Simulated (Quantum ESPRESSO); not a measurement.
# Carriers in BeSe, part 4 of 5

Aim: where do the bands of BeSe have their extrema, how heavy are electrons and holes, and what Seebeck coefficient follows?

Quantum ESPRESSO 7.5; DFT LDA, scalar-relativistic, plane waves, GBRV ultrasoft pseudopotentials.

So far, gap on the ground-state mesh (eV): step 2 (a first look on a coarse mesh) 2.37; step 3 (relaxing the structure) 2.39. The relaxed cell has a = 5.085 Å (conventional setting).

The database entry behind the starting cell differs from later determinations by our own check (about 1.3 % short), so it need not match the best structure at ambient conditions.

**6. Bands along a path**

Eigenvalues along a path through the zone show the dispersion between the points of the mesh.

A path through the symmetry points, for the eye.

Contents of bands.in:

```
&control
  verbosity = 'high'
   calculation = 'bands'
   prefix = 'x'
   outdir = './tmp'
   pseudo_dir = './pseudo'
/
&system
  nbnd = 13
   ibrav = 0
   nat = 2
   ntyp = 2
   ecutwfc = 45.0
   ecutrho = 270.0
   occupations = 'fixed'
/
&electrons
  diago_full_acc = .true.
  diago_thr_init = 1.0d-9
   conv_thr = 1.0d-12
   mixing_beta = 0.7
   electron_maxstep = 100
/
ATOMIC_SPECIES
 Be      9.0122  Be.upf
 Se     78.9710  Se.upf
CELL_PARAMETERS angstrom
     0.000000000    2.542290231    2.542290231
     2.542290231    0.000000000    2.542290231
     2.542290231    2.542290231    0.000000000
ATOMIC_POSITIONS crystal
 Be     0.000000000   0.000000000   0.000000000
 Se     0.250000000   0.250000000   0.250000000
K_POINTS crystal
 50
   0.000000000  0.000000000  0.000000000 1
  -0.062500000 -0.062500000  0.000000000 1
  -0.125000000 -0.125000000  0.000000000 1
  -0.187500000 -0.187500000  0.000000000 1
  -0.250000000 -0.250000000  0.000000000 1
  -0.312500000 -0.312500000  0.000000000 1
  -0.375000000 -0.375000000  0.000000000 1
  -0.437500000 -0.437500000  0.000000000 1
      [... 42 more points cut here ...]
```

The run is started by

```bash
$ OMP_NUM_THREADS=1 mpirun -n 4 pw.x -nk 4 -in bands.in > bands.out
```

Output:

```text
[banner, memory and clock lines left out]
Program PWSCF v.7.5

     Atomic positions and unit cell read from directory:
     ./tmp/x.save/

     Message from routine setup:
     using ibrav=0 with symmetry is DISCOURAGED, use correct ibrav instead

     G-vector sticks info

     bravais-lattice index     =            0
     lattice parameter (alat)  =       6.7942  a.u.
     unit-cell volume          =     221.7696 (a.u.)^3
     number of atoms/cell      =            2
     number of atomic types    =            2
     number of electrons       =        10.00
     number of Kohn-Sham states=           13
     kinetic-energy cutoff     =      45.0000  Ry
     charge density cutoff     =     270.0000  Ry
     Exchange-correlation= SLA  PZ   NOGX NOGC
                           (   1   1   0   0   0   0   0)

     celldm(1)=   6.794210  celldm(2)=   0.000000  celldm(3)=   0.000000
     celldm(4)=   0.000000  celldm(5)=   0.000000  celldm(6)=   0.000000

     crystal axes: (cart. coord. in units of alat)
               a(1) = (   0.000000   0.707107   0.707107 )
               a(2) = (   0.707107   0.000000   0.707107 )
               a(3) = (   0.707107   0.707107   0.000000 )

     reciprocal axes: (cart. coord. in units 2 pi/alat)
               b(1) = ( -0.707107  0.707107  0.707107 )
               b(2) = (  0.707107 -0.707107  0.707107 )
               b(3) = (  0.707107  0.707107 -0.707107 )

     PseudoPot. # 1 for Be read from file:
     ./pseudo/Be.upf
     Pseudo is Ultrasoft, Zval =  4.0
     Using radial grid of  769 points,  6 beta functions with:
                l(1) =   0
                l(2) =   0
                l(3) =   0
                l(4) =   1
                l(5) =   1
                l(6) =   2
     Q(r) pseudized with 10 coefficients,  rinner =    1.000   1.000   1.000
                                                       1.000   1.000

     PseudoPot. # 2 for Se read from file:
     ./pseudo/Se.upf
     Pseudo is Ultrasoft + core correction, Zval =  6.0
     Using radial grid of  877 points,  6 beta functions with:
                l(1) =   0
                l(2) =   0
                l(3) =   1
                l(4) =   1
                l(5) =   2
                l(6) =   2
     Q(r) pseudized with  8 coefficients,  rinner =    1.300   1.300   1.300
                                                       1.300   1.300

     atomic species   valence    mass     pseudopotential
     Be                4.00     9.01220     Be( 1.00)
     Se                6.00    78.97100     Se( 1.00)

     24 Sym. Ops. (no inversion) found

   Cartesian axes

     site n.     atom                  positions (alat units)
         1        Be     tau(   1) = (   0.0000000   0.0000000   0.0000000  )
         2        Se     tau(   2) = (   0.3535534   0.3535534   0.3535534  )

   Crystallographic axes

     site n.     atom                  positions (cryst. coord.)
         1        Be     tau(   1) = (  0.0000000  0.0000000  0.0000000  )
         2        Se     tau(   2) = (  0.2500000  0.2500000  0.2500000  )

     number of k points=    50
                       cart. coord. in units 2pi/alat
        k(    1) = (   0.0000000   0.0000000   0.0000000), wk =   0.0400000
        k(    2) = (   0.0000000   0.0000000  -0.0883883), wk =   0.0400000
        k(    3) = (   0.0000000   0.0000000  -0.1767767), wk =   0.0400000
        k(    4) = (  -0.0000000   0.0000000  -0.2651650), wk =   0.0400000
        k(    5) = (   0.0000000   0.0000000  -0.3535534), wk =   0.0400000
        k(    6) = (   0.0000000  -0.0000000  -0.4419417), wk =   0.0400000
        [...]

                       cryst. coord.
        k(    1) = (   0.0000000   0.0000000   0.0000000), wk =   0.0400000
        k(    2) = (  -0.0625000  -0.0625000   0.0000000), wk =   0.0400000
        k(    3) = (  -0.1250000  -0.1250000   0.0000000), wk =   0.0400000
        k(    4) = (  -0.1875000  -0.1875000   0.0000000), wk =   0.0400000
        k(    5) = (  -0.2500000  -0.2500000   0.0000000), wk =   0.0400000
        k(    6) = (  -0.3125000  -0.3125000   0.0000000), wk =   0.0400000
        [...]

     Dense  grid:    16529 G-vectors     FFT dimensions: (  36,  36,  36)

     Smooth grid:     9185 G-vectors     FFT dimensions: (  30,  30,  30)

     Dynamical RAM for                 wfc:       0.22 MB

     Dynamical RAM for     wfc (w. buffer):       0.22 MB

     Dynamical RAM for           str. fact:       0.50 MB

     Dynamical RAM for           local pot:       0.00 MB

     Dynamical RAM for          nlocal pot:       0.55 MB

     Dynamical RAM for                qrad:       2.64 MB

     Dynamical RAM for          rho,v,vnew:       1.82 MB

     Dynamical RAM for           G-vectors:       1.02 MB

     Dynamical RAM for          h,s,v(r/c):       0.03 MB

     Dynamical RAM for          <psi|beta>:       0.01 MB

     Dynamical RAM for                 psi:       0.45 MB

     Dynamical RAM for                hpsi:       0.45 MB

     Dynamical RAM for                spsi:       0.45 MB

     Dynamical RAM for      wfcinit/wfcrot:       0.45 MB

     Dynamical RAM for           addusdens:      11.98 MB

     The potential is recalculated from file :
     ./tmp/x.save/charge-density

     Starting wfcs are    9 randomized atomic wfcs +    4 random wfcs

     Band Structure Calculation
     Davidson diagonalization with overlap

     Computing kpt #:     1  of    13 on this pool

     Computing kpt #:     2  of    13 on this pool

     Computing kpt #:     3  of    13 on this pool

     Computing kpt #:     4  of    13 on this pool

     Computing kpt #:     5  of    13 on this pool

     Computing kpt #:     6  of    13 on this pool

     Computing kpt #:     7  of    13 on this pool

     Computing kpt #:     8  of    13 on this pool

     Computing kpt #:     9  of    13 on this pool

     Computing kpt #:    10  of    13 on this pool

     Computing kpt #:    11  of    13 on this pool

     Computing kpt #:    12  of    13 on this pool

     Computing kpt #:    13  of    13 on this pool

     ethr =  1.00E-09,  avg # of iterations = 48.8

     End of band structure calculation

          k = 0.0000 0.0000 0.0000 (  1139 PWs)   bands (ev):

   -92.2814  -8.4724   5.5964   5.5964   5.5964  10.0196  10.5383  10.5383
    10.5383  17.6562  18.3175  18.3175  20.1319

          k = 0.0000 0.0000-0.0884 (  1127 PWs)   bands (ev):

   -92.2814  -8.4181   5.2465   5.4049   5.4049  10.1325  10.7200  10.8194
    10.8194  17.1276  17.9294  18.4017  20.2947

          k = 0.0000 0.0000-0.1768 (  1151 PWs)   bands (ev):

   -92.2814  -8.2584   4.4463   4.9417   4.9417   9.9698  11.4470  11.5482
    11.5482  15.7136  18.4216  18.6539  20.7844

          k =-0.0000 0.0000-0.2652 (  1134 PWs)   bands (ev):

   -92.2814  -8.0037   3.5070   4.3875   4.3875   9.6321  11.8694  12.5362
    12.5362  15.1054  19.0726  19.1428  21.6020

     [... levels at further points cut ...]
          k = 0.0000 0.0000-0.7071 (  1138 PWs)   bands (ev):

   -92.2814  -6.5687   0.3496   2.8000   2.8000   7.9881   9.7357  17.4600
    17.4600  20.4732  20.4768  22.1841  22.1841

     XML data file, pseudopotentials, collected wavefunctions
```

Elapsed: 5.4 s, on 4 MPI ranks of Arm Neoverse V1, shared host; peak memory 0.09 GiB.

The electronic bands at the labelled points (eV, zero at the Fermi or highest occupied level of the dense run; v1 is the highest filled band, c1 the lowest empty one):

| point | v3 | v2 | v1 | c1 | c2 | c3 | c4 |
| --- | --- | --- | --- | --- | --- | --- | --- |
| Γ | 0.00 | 0.00 | 0.00 | 4.42 | 4.94 | 4.94 | 4.94 |
| halfway | -3.02 | -1.74 | -1.74 | 3.63 | 5.77 | 8.06 | 8.06 |
| X | -5.25 | -2.80 | -2.80 | 2.39 | 4.14 | 11.86 | 11.86 |
| halfway | -5.12 | -3.36 | -2.68 | 2.91 | 4.78 | 11.19 | 11.29 |
| U | -4.79 | -4.25 | -2.34 | 3.60 | 6.81 | 9.79 | 10.15 |
| jump to K | -4.79 | -4.25 | -2.34 | 3.60 | 6.81 | 9.79 | 10.15 |
| halfway | -3.78 | -2.31 | -0.66 | 5.33 | 6.13 | 6.58 | 7.84 |
| Γ | 0.00 | 0.00 | 0.00 | 4.42 | 4.94 | 4.94 | 4.94 |
| halfway | -3.55 | -0.66 | -0.66 | 4.49 | 5.87 | 5.87 | 8.44 |
| L | -5.95 | -1.13 | -1.13 | 4.38 | 5.91 | 5.91 | 9.87 |
| halfway | -5.43 | -2.98 | -1.98 | 5.37 | 5.74 | 8.43 | 9.75 |
| W | -4.51 | -4.03 | -3.50 | 6.06 | 7.11 | 7.26 | 8.23 |
| halfway | -5.01 | -3.30 | -3.18 | 3.65 | 5.19 | 10.07 | 10.65 |
| X | -5.25 | -2.80 | -2.80 | 2.39 | 4.14 | 11.86 | 11.86 |

The electronic bands as a text plot (rows in eV, shown from -6.0 to 4.9 only):

```
    4.7 |++       +    +    ++     +++++++++      +++       + +
    4.3 |+ +++     ++++    +          ++    ++++++             ++
    3.8 |     ++          +                                  +
    3.4 |       ++       +                                    +
    2.9 |         +    ++                                      +
    2.4 |          ++++                                         +
    2.0 |
    1.5 |
    1.1 |
    0.6 |
    0.2 |*                           ***
   -0.3 | *                      *****  ****
   -0.7 |  **                   *  ***      ***
   -1.2 |  ***                **         **    ******
   -1.6 |     **            **   ****               **
   -2.1 |    *  **         *    *                     *
   -2.5 |         *** *****                *         * *
   -3.0 |     **     **       ** **                   * *    ****
   -3.5 |              **                   *          * *****
   -3.9 |       **       *  **  *                       *****
   -4.4 |         *       **  **             **          ***
   -4.8 |                *****                          *   **
   -5.3 |          ******                      *      **      ***
   -5.7 |                                       ******
         Γ           X  U|K            Γ         L        W     X
```

The path shows an indirect gap of 2.39 eV (valence top at Γ, conduction bottom at X). The least direct gap is 4.42 eV.

**7. Effective masses**

The curvature is taken from levels at small steps around each extremum, in 13 directions and at two step lengths.

bands.in: that of step 6 with these lines changed.

```diff
@@ -34,11 +34,11 @@
 K_POINTS crystal
- 50
-   0.000000000  0.000000000  0.000000000 1
-  -0.062500000 -0.062500000  0.000000000 1
-  -0.125000000 -0.125000000  0.000000000 1
-  -0.187500000 -0.187500000  0.000000000 1
-  -0.250000000 -0.250000000  0.000000000 1
-  -0.312500000 -0.312500000  0.000000000 1
-  -0.375000000 -0.375000000  0.000000000 1
-  -0.437500000 -0.437500000  0.000000000 1
-      [... 42 more points cut here ...]
+ 106
+   0.000000000 -0.500000000 -0.500000000 1
+   0.000000000 -0.483815278 -0.483815278 1
+   0.016184722 -0.500000000 -0.483815278 1
+   0.016184722 -0.483815278 -0.500000000 1
+   0.011444327 -0.488555673 -0.477111346 1
+  -0.011444327 -0.488555673 -0.500000000 1
+   0.011444327 -0.477111346 -0.488555673 1
+  -0.011444327 -0.500000000 -0.488555673 1
+      [... 98 more points cut here ...]
```

Output:

```text
[banner, memory and clock lines left out]
Program PWSCF v.7.5

     Atomic positions and unit cell read from directory:
     ./tmp/x.save/

     Message from routine setup:
     using ibrav=0 with symmetry is DISCOURAGED, use correct ibrav instead

     G-vector sticks info

     bravais-lattice index     =            0
     lattice parameter (alat)  =       6.7942  a.u.
     unit-cell volume          =     221.7696 (a.u.)^3
     number of atoms/cell      =            2
     number of atomic types    =            2
     number of electrons       =        10.00
     number of Kohn-Sham states=           13
     kinetic-energy cutoff     =      45.0000  Ry
     charge density cutoff     =     270.0000  Ry
     Exchange-correlation= SLA  PZ   NOGX NOGC
                           (   1   1   0   0   0   0   0)

     celldm(1)=   6.794210  celldm(2)=   0.000000  celldm(3)=   0.000000
     celldm(4)=   0.000000  celldm(5)=   0.000000  celldm(6)=   0.000000

     crystal axes: (cart. coord. in units of alat)
               a(1) = (   0.000000   0.707107   0.707107 )
               a(2) = (   0.707107   0.000000   0.707107 )
               a(3) = (   0.707107   0.707107   0.000000 )

     reciprocal axes: (cart. coord. in units 2 pi/alat)
               b(1) = ( -0.707107  0.707107  0.707107 )
               b(2) = (  0.707107 -0.707107  0.707107 )
               b(3) = (  0.707107  0.707107 -0.707107 )

     PseudoPot. # 1 for Be read from file:
     ./pseudo/Be.upf
     Pseudo is Ultrasoft, Zval =  4.0
     Using radial grid of  769 points,  6 beta functions with:
                l(1) =   0
                l(2) =   0
                l(3) =   0
                l(4) =   1
                l(5) =   1
                l(6) =   2
     Q(r) pseudized with 10 coefficients,  rinner =    1.000   1.000   1.000
                                                       1.000   1.000

     PseudoPot. # 2 for Se read from file:
     ./pseudo/Se.upf
     Pseudo is Ultrasoft + core correction, Zval =  6.0
     Using radial grid of  877 points,  6 beta functions with:
                l(1) =   0
                l(2) =   0
                l(3) =   1
                l(4) =   1
                l(5) =   2
                l(6) =   2
     Q(r) pseudized with  8 coefficients,  rinner =    1.300   1.300   1.300
                                                       1.300   1.300

     atomic species   valence    mass     pseudopotential
     Be                4.00     9.01220     Be( 1.00)
     Se                6.00    78.97100     Se( 1.00)

     24 Sym. Ops. (no inversion) found

   Cartesian axes

     site n.     atom                  positions (alat units)
         1        Be     tau(   1) = (   0.0000000   0.0000000   0.0000000  )
         2        Se     tau(   2) = (   0.3535534   0.3535534   0.3535534  )

   Crystallographic axes

     site n.     atom                  positions (cryst. coord.)
         1        Be     tau(   1) = (  0.0000000  0.0000000  0.0000000  )
         2        Se     tau(   2) = (  0.2500000  0.2500000  0.2500000  )

     number of k points=   106
                       cart. coord. in units 2pi/alat
        k(    1) = (  -0.7071068   0.0000000   0.0000000), wk =   0.0188679
        k(    2) = (  -0.6842181   0.0000000  -0.0000000), wk =   0.0188679
        k(    3) = (  -0.7071068   0.0228887  -0.0000000), wk =   0.0188679
        k(    4) = (  -0.7071068   0.0000000   0.0228887), wk =   0.0188679
        k(    5) = (  -0.6909221   0.0161847  -0.0000000), wk =   0.0188679
        k(    6) = (  -0.6909221  -0.0161847  -0.0000000), wk =   0.0188679
        [...]

                       cryst. coord.
        k(    1) = (   0.0000000  -0.5000000  -0.5000000), wk =   0.0188679
        k(    2) = (  -0.0000000  -0.4838153  -0.4838153), wk =   0.0188679
        k(    3) = (   0.0161847  -0.5000000  -0.4838153), wk =   0.0188679
        k(    4) = (   0.0161847  -0.4838153  -0.5000000), wk =   0.0188679
        k(    5) = (   0.0114443  -0.4885557  -0.4771113), wk =   0.0188679
        k(    6) = (  -0.0114443  -0.4885557  -0.5000000), wk =   0.0188679
        [...]

     Dense  grid:    16529 G-vectors     FFT dimensions: (  36,  36,  36)

     Smooth grid:     9185 G-vectors     FFT dimensions: (  30,  30,  30)

     Dynamical RAM for                 wfc:       0.22 MB

     Dynamical RAM for     wfc (w. buffer):       0.22 MB

     Dynamical RAM for           str. fact:       0.50 MB

     Dynamical RAM for           local pot:       0.00 MB

     Dynamical RAM for          nlocal pot:       0.55 MB

     Dynamical RAM for                qrad:       2.64 MB

     Dynamical RAM for          rho,v,vnew:       1.82 MB

     Dynamical RAM for           G-vectors:       1.02 MB

     Dynamical RAM for          h,s,v(r/c):       0.03 MB

     Dynamical RAM for          <psi|beta>:       0.01 MB

     Dynamical RAM for                 psi:       0.45 MB

     Dynamical RAM for                hpsi:       0.45 MB

     Dynamical RAM for                spsi:       0.45 MB

     Dynamical RAM for      wfcinit/wfcrot:       0.45 MB

     Dynamical RAM for           addusdens:      11.98 MB

     The potential is recalculated from file :
     ./tmp/x.save/charge-density

     Starting wfcs are    9 randomized atomic wfcs +    4 random wfcs

     Band Structure Calculation
     Davidson diagonalization with overlap

     Computing kpt #:     1  of    27 on this pool

     Computing kpt #:     2  of    27 on this pool

     Computing kpt #:     3  of    27 on this pool

     Computing kpt #:     4  of    27 on this pool

     Computing kpt #:     5  of    27 on this pool

     Computing kpt #:     6  of    27 on this pool

     Computing kpt #:     7  of    27 on this pool

     Computing kpt #:     8  of    27 on this pool

     Computing kpt #:     9  of    27 on this pool

     Computing kpt #:    10  of    27 on this pool

     Computing kpt #:    11  of    27 on this pool

     Computing kpt #:    12  of    27 on this pool

     Computing kpt #:    13  of    27 on this pool

     Computing kpt #:    14  of    27 on this pool

     Computing kpt #:    15  of    27 on this pool

     Computing kpt #:    16  of    27 on this pool

[...]
Computing kpt #:    20  of    27 on this pool

     Computing kpt #:    21  of    27 on this pool

     Computing kpt #:    22  of    27 on this pool

     Computing kpt #:    23  of    27 on this pool

     Computing kpt #:    24  of    27 on this pool

     Computing kpt #:    25  of    27 on this pool

     Computing kpt #:    26  of    27 on this pool

     Computing kpt #:    27  of    27 on this pool

     ethr =  1.00E-09,  avg # of iterations = 58.8

     End of band structure calculation

          k =-0.7071 0.0000 0.0000 (  1138 PWs)   bands (ev):

   -92.2814  -6.5687   0.3496   2.8000   2.8000   7.9881   9.7357  17.4600
    17.4600  20.4732  20.4768  22.1841  22.1841

          k =-0.6842 0.0000-0.0000 (  1130 PWs)   bands (ev):

   -92.2813  -6.5759   0.3616   2.8047   2.8047   7.9954   9.7417  17.4263
    17.4263  20.2950  20.6283  22.2248  22.2248

          k =-0.7071 0.0229-0.0000 (  1126 PWs)   bands (ev):

   -92.2813  -6.5683   0.3538   2.7899   2.7910   8.0117   9.7550  17.4294
    17.4419  20.4248  20.4294  22.0964  22.2116

          k =-0.7071 0.0000 0.0229 (  1126 PWs)   bands (ev):

   -92.2813  -6.5683   0.3538   2.7899   2.7910   8.0117   9.7550  17.4294
    17.4419  20.4248  20.4294  22.0964  22.2116

     [... levels at further points cut ...]
          k = 0.0099-0.0099-0.0099 (  1139 PWs)   bands (ev):

   -92.2814  -8.4703   5.5731   5.5932   5.5932  10.0286  10.5436  10.5436
    10.5531  17.6585  18.2882  18.2882  20.1251

     XML data file, pseudopotentials, collected wavefunctions
```

It took 9.6 s on 4 MPI ranks; peak memory 0.09 GiB.

This step gave:

| Property | Result |
| --- | --- |
| gap | 2.392 eV |
| least direct gap at the extrema | 4.423 eV |

Principal masses from central differences at 0.008 and 0.03 1/Å; none where several bands meet, where no mass tensor could be fitted or where the gap at the point is too small for a parabola; 0.04 and 0.08 1/Å away from Γ, extrapolated to zero step, since the plane-wave count jumps with k. Band extrema:

| band | point | k1 | k2 | k3 | valleys in the zone | degeneracy | E - E_VBM (eV) | direct gap there (eV) | m1 (m_e) | m2 (m_e) | m3 (m_e) | DOS mass of one valley (m_e) | conductivity mass (m_e) | non-parabolicity (1/eV) |
| --- | --- | --- | --- | --- | --- | --- | --- | --- | --- | --- | --- | --- | --- | --- |
| conduction | X | 0 | -0.5 | -0.5 | 3 | 1 | 2.392 | 5.188 | 0.257 | 0.257 | 0.832 | 0.38 | 0.334 | - |
| valence | Γ | 0 | 0 | 0 | 1 | 3 | 0 | 4.423 | - | - | - | - | - | - |

Cartesian directions of the cell. Directional masses, by row:

| band | point | branch from the edge | offset from the edge (eV) | m along 100 (m_e) | m along 010 (m_e) | m along 001 (m_e) | m along 110 (m_e) | m along 101 (m_e) | m along 011 (m_e) | m along 111 (m_e) |
| --- | --- | --- | --- | --- | --- | --- | --- | --- | --- | --- |
| conduction | X | 1 | 0 | 0.832 | 0.257 | 0.257 | 0.393 | 0.393 | 0.257 | 0.334 |
| valence | Γ | 1 | 0 | 0.445 | 0.445 | 0.445 | 3.47 | 3.47 | 3.47 | 1.06 |
| valence | Γ | 2 | 0 | 0.445 | 0.445 | 0.445 | 0.445 | 0.445 | 0.445 | 1.06 |
| valence | Γ | 3 | 0 | 0.237 | 0.237 | 0.237 | 0.162 | 0.162 | 0.162 | 0.146 |

Band alignment, in eV, zero at the valence-band maximum:

|  | energy (eV) |
| --- | --- |
| conduction X | 2.39 |
| valence Γ | 0.00 |
| valence Γ | 0.00 |
| valence Γ | 0.00 |

The refined gap is 2.392 eV, within a few meV of the value on the ground-state mesh. The valence top is threefold here, which spin–orbit coupling would split.

[end of part 4 of 5]

[Launcher and loader lines and one remark on files are left out of these logs.]

[Logs are printed without paths, hosts, clocks, repeated set-up lines and the standing remarks that a program may print on its own settings, such as how far it seeks lower states.]

[Hosts, paths, dates, database ids (printed as entryN), source tags and the programs' standing remarks are cut or masked in the printed files.]
